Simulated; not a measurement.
# Be (P6_3/mmc) as a conductor: channels at the Fermi level, part 2 of 2

Is Be (P6_3/mmc) a good ballistic conductor?

unnamed code; plane-wave DFT, PBE, PAW files; ballistic transport by layer matching (Landauer), zero bias.

So far, lead conductance per cell (G₀): step 3 (current along the normal of (001)) 0.190.

**7. Sums over the Fermi surface**

This step: plane-wave DFT, PBE, PAW files; ballistic transport by layer matching (Landauer), zero bias; Drude sums at 300 K from the states by energy.

Numbers from this step:

| Item | Value |
| --- | --- |
| neutral level | 0.1002 eV from the run's Fermi level |
| DOS at the Fermi level | 0.1304 states/eV a cell |
| DOS at the Fermi level per atom | 0.06518 states/eV an atom |
| plasma energies | 4.815, 6.111, 6.111 eV |
| r.m.s. Fermi speed | 1246514 m/s |
| resistivity × relaxation time, principal values | 1.31e-21, 1.31e-21, 2.11e-21 Ω m s |
| resistivity × relaxation time | 1.50e-21 Ω m s |

Conductivity over relaxation time, 300 K, Cartesian axes of the cell (S/(m s)):

```
763164999999999967232                 -7353                 -3548
                -7353 763164999999999967232                 -1466
                -3548                 -1466 473808000000000000000
```

Density of states, thermal kernel of 300 K against energy, zero at the neutral level; read off at these points:

```csv
energy (eV),"density of states, thermal kernel of 300 K (states/eV a cell)"
-1.50,0.380
-1.35,0.360
-1.20,0.341
-1.05,0.281
-0.95,0.253
-0.80,0.225
-0.65,0.202
-0.50,0.182
-0.35,0.165
-0.20,0.149
-0.05,0.135
0.00,0.130
0.05,0.126
0.20,0.117
0.35,0.117
0.50,0.125
0.65,0.138
0.80,0.159
0.95,0.189
1.05,0.222
1.20,0.347
1.35,0.545
1.50,0.895
```

The squared plasma energy by chemical potential, zero at the neutral level:

```csv
chemical potential (eV),xx = yy (eV²),zz (eV²)
-1.50,67.1,71.9
-1.40,65.5,68.7
-1.35,64.7,67.1
-1.25,62.7,63.8
-1.20,61.5,62.2
-1.10,57.5,59.0
-1.00,53.6,55.7
-0.95,52.1,54.1
-0.85,49.8,50.9
-0.75,47.8,47.6
-0.70,46.9,46.0
-0.60,45.3,42.8
-0.55,44.5,41.2
-0.45,43.1,37.9
-0.35,41.8,34.6
-0.30,41.2,33.0
-0.20,39.9,29.7
-0.10,38.7,26.5
-0.05,38.0,24.8
0.00,37.3,23.2
0.05,36.7,21.5
0.10,36.1,20.0
0.20,35.4,17.6
0.30,35.5,16.4
0.35,35.7,16.1
0.45,36.6,16.0
0.55,37.8,16.5
0.60,38.5,17.0
0.70,40.2,18.3
0.75,41.2,19.2
0.85,43.3,21.5
0.95,45.7,24.4
1.00,47.0,26.2
1.10,49.8,31.0
1.20,52.8,39.6
1.25,54.3,45.4
1.35,57.5,60.9
1.40,59.4,70.7
1.50,66.4,91.4
```

The last column is rho x lambda for a spherical Fermi surface alone. Sharvin, by row:

```csv
run,G per area (S/m²),0.75 / (G per area) (Ω m²)
hkl001,3.26e14,2.30e-15
hkl100,3.96e14,1.89e-15
hkl110,4.27e14,1.75e-15
hkl101,3.89e14,1.93e-15
```

**8. Transmission mesh of span 20 Å**

This rung of the mesh ladder takes 12×12 points.

This step: plane-wave DFT, PBE, PAW files; ballistic transport by layer matching (Landauer), zero bias.

System of this step: Be. Symmetry: P6_3/mmc, No. 194, hexagonal system. Conventional cell: a = 2.287 Å, b = 2.287 Å, c = 3.583 Å, α = 90.00°, β = 90.00°, γ = 120.00°. Nearest to Be lie 12 Be at 2.23 to 2.29 Å. built on the (0 0 1) plane.

input.yaml

```yaml
crystal:
  lattice:
    - [2.2866, 0.0, 0.0]
    - [-1.1433, 1.9802536883, 0.0]
    - [0.0, 0.0, 3.5833]
  atoms:
    - { symbol: Be, position: [0.6666666667, 0.3333333333, 0.25] }
    - { symbol: Be, position: [0.3333333333, 0.6666666667, 0.75] }
hamiltonian:
  xc: pbe
scf:
  occupations: { method: fermi_dirac, width: 0.05 }
kpoints:
  mp_grid: { grid: [20, 20, 11] }
output:
  transmission:
    leads: [[0, 0]]
    kmesh: [12, 12]
    e_range: [-0.27, 0.27]
    de: 0.036
```

On the command line:

```bash
dft run input.yaml --threads 4 --pin off --max-ram 15360MiB --backend cpu --events-out ev --progress --plain --runs-dir out
```

It took 0.63 s on 4 threads of AMD EPYC 9R45, shared host; peak memory 0.35 GiB.

The run finished with changed settings (output.transmission.kmesh = [12, 12]); it serves as a test.

**9. Transmission mesh of span 40 Å**

This rung of the mesh ladder takes 22×22 points.

input.yaml: that of step 8 with these lines changed.

```diff
@@ -17,3 +17,3 @@
     leads: [[0, 0]]
-    kmesh: [12, 12]
+    kmesh: [22, 22]
     e_range: [-0.27, 0.27]
```

Elapsed: 1.2 s, on 4 threads; peak memory 0.35 GiB.

The run finished with changed settings (output.transmission.kmesh = [22, 22]); it serves as a test.

**10. Transmission mesh of span 130 Å: output.transmission.kmesh = [66, 66]**

This rung of the mesh ladder takes 66×66 points.

input.yaml: that of step 9 with these lines changed.

```diff
@@ -17,3 +17,3 @@
     leads: [[0, 0]]
-    kmesh: [22, 22]
+    kmesh: [66, 66]
     e_range: [-0.27, 0.27]
```

Wall time 7.3 s (4 threads); peak memory 0.36 GiB; 26 s of CPU time.

This step gave:

* free energy: -185.5247 eV
* energy at zero smearing: -185.5242 eV
* Fermi energy: 7.810 eV
* cell area: 4.528 Å²
* ballistic conductance of the lead: 3.38e14 S/m²
* estimated errors of the lead's conductance: 0, 6.6, 10.4 % (band edges, k-mesh, distance from neutral)
* lead conductance per cell: 0.1977 G₀

Per spin. Open channels, zone mean, lead against energy, zero at the Fermi level:

```csv
energy (eV),"open channels, zone mean, lead"
-0.270,0.248
-0.234,0.236
-0.198,0.225
-0.162,0.218
-0.126,0.210
-0.090,0.207
-0.054,0.192
-0.018,0.203
0.018,0.199
0.054,0.185
0.090,0.173
0.126,0.166
0.162,0.152
0.198,0.148
0.234,0.137
0.270,0.133
```

Open channels over k1 and k2. At -0.0180 eV from the Fermi level (the log's summary may quote the solved energy on the other side of it).

Ten even steps from '_' (0.00) to '@' (1.33), each cell a mean:
```
____________########--______________________++##____________
__________::##########++::____________________::____________
________..##==::::::::::==++::________________--**++________
____..==**..________________..--==--..________--######______
**####**__________________________::++####++++++::##**..====
######==______________________________--########__________++
++####==________________________________..**####..__________
__==##==____________________________________++##==__________
____==++______________________________________--**__________
______++..______________________________________==::________
________==________________________________________==________
________..==______________________________________..--______
__________++::______________________________________==--____
__________..##::____________________________________..##::__
____________####==__________________________________..####==
--__________==####**..______________________________..######
##++________==########::____________________________..######
::::..==@@##--::::--++++**::________________________++##++==
______..%%##@@____________::----::______________..**--______
__________--==__________________::++++==++++==++##::________
____________==::____________________::++########++__________
____________==##==______________________--**####::__________
```
Columns: k1 (b1) from -0.5 to 0.485; rows upwards: k2 (b2) from -0.5 to 0.485.

K parallel (0, 0); listed up to 1.5 Å⁻¹. The Im kz of the slowest decaying states by energy, zero at the Fermi level:

```csv
energy (eV),Im kz of the slowest decaying states (Å⁻¹)
-0.270,0.213
-0.234,0.211
-0.198,0.209
-0.162,0.207
-0.126,0.205
-0.090,0.203
-0.054,0.200
-0.018,0.198
0.018,0.196
0.054,0.193
0.090,0.191
0.126,0.188
0.162,0.186
0.198,0.183
0.234,0.180
0.270,0.177
```

**11. Conductance against the mesh**

This step: plane-wave DFT, PBE, PAW files; ballistic transport by layer matching (Landauer), zero bias; conductance against the mesh across the current.

Ballistic conductance of the lead against span of the mesh:

```csv
span of the mesh (Å),ballistic conductance of the lead (S/m²)
20.0,2.4e14
40.0,3.1e14
80.0,3.3e14
130.0,3.4e14
```

**12. Outcome**

```yaml
sharvin_conductance_along_the_normal_of_001: 3.3e14 S/m²
sharvin_conductance_along_the_normal_of_100: 4.0e14 S/m²
sharvin_conductance_along_the_normal_of_110: 4.3e14 S/m²
sharvin_conductance_along_the_normal_of_101: 3.9e14 S/m²
dos_at_the_fermi_level_per_atom: 0.0652 states/eV an atom
r_m_s_fermi_speed: 1.2e6 m/s
resistivity_x_relaxation_time: 1.5e-21 Ω m s
```

What this shows: Be (P6_3/mmc) conducts ballistically at 0.33 to 0.43×10¹⁵ S/m², below copper's free-electron value, G0 k_F²/4π = 1.14×10¹⁵ S/m² for k_F = 1.36 Å⁻¹. The mean over these directions is 0.38×10¹⁵ S/m²; for a spherical Fermi surface 3/(4 G/A) would give ρλ = 20×10⁻¹⁶ Ω m², and narrow wires want a small ρλ. The best direction conducts 31 % more than the worst, well beyond the error estimate of up to 13 % for each. This Fermi surface has several sheets, so the spherical formula is a guide alone. With the measured resistivity, 3.76 µΩ cm at 300 K (CRC Handbook of Chemistry and Physics, 84th ed., 2003, Electrical Resistivity of Pure Metals), ρτ gives a relaxation time of 40 fs and a mean free path near 50 nm. A ballistic conductance counts channels; it says nothing of how often electrons scatter. Among the rungs at advised settings, the program's error estimates for the conductances, leads' steps apart, run from 6.2 to 13 %.

[Logs are printed without paths, hosts, clocks, repeated set-up lines and the standing remarks that a program may print on its own settings, such as how far it seeks lower states.]

[Hosts, paths, dates, database ids (printed as entryN), source tags and the programs' standing remarks are cut or masked in the printed files.]
